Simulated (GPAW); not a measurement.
# Calculated records

```python
from gpaw.response.df import DielectricFunction

df = DielectricFunction('full.gpw', frequencies={'type': 'nonlinear', 'domega0': 0.03, 'omega2': 8},
                        ecut=50,
                        eta=0.15,
                        nbands=22,
                        txt='df.txt')
for direction in ['x', 'z']:
    df.get_dielectric_function(xc='RPA', direction=direction, filename=f'df_{direction}.csv')
# title: Optical response of BN
# method: DFT, PBE, plane-wave PAW (GPAW data sets), scalar-relativistic, RPA, optical limit
# program: GPAW 26.7.0
# settings: response mesh 15×15×7, line width 0.15 eV, local field cutoff 50 eV, cutoff 500 eV, RPA kernel
# cost: 1 run, 4.8 s in all on 1 thread of Intel Xeon Platinum 8559C (Emerald Rapids), shared host (the runs of this entry)
# notes: The database entry behind the starting cell has ideal inner coordinates that were not refined. Excitons and phonon-assisted transitions are missing; PBE gaps are as a rule too small, which pulls the onset down and ε∞ up. Distinct maxima of Im ε, read by a parabola through the highest points, lie at 11.61 eV (12) and 13.75 eV (7.9) for E ∥ x.
# electronic dielectric constant ε∞, mean over x, y and z (by symmetry where fewer were run) (RPA): 4.51
# main peak of Im epsilon, first axis: 11.6 eV
```

[Machine, clock and banner lines and Python warnings are left out of the logs.]

[Logs are printed without paths, hosts, clocks, repeated set-up lines and the standing remarks that a program may print on its own settings, such as how far it seeks lower states.]

[Hosts, paths, dates, database ids (printed as entryN), source tags and the programs' standing remarks are cut or masked in the printed files.]
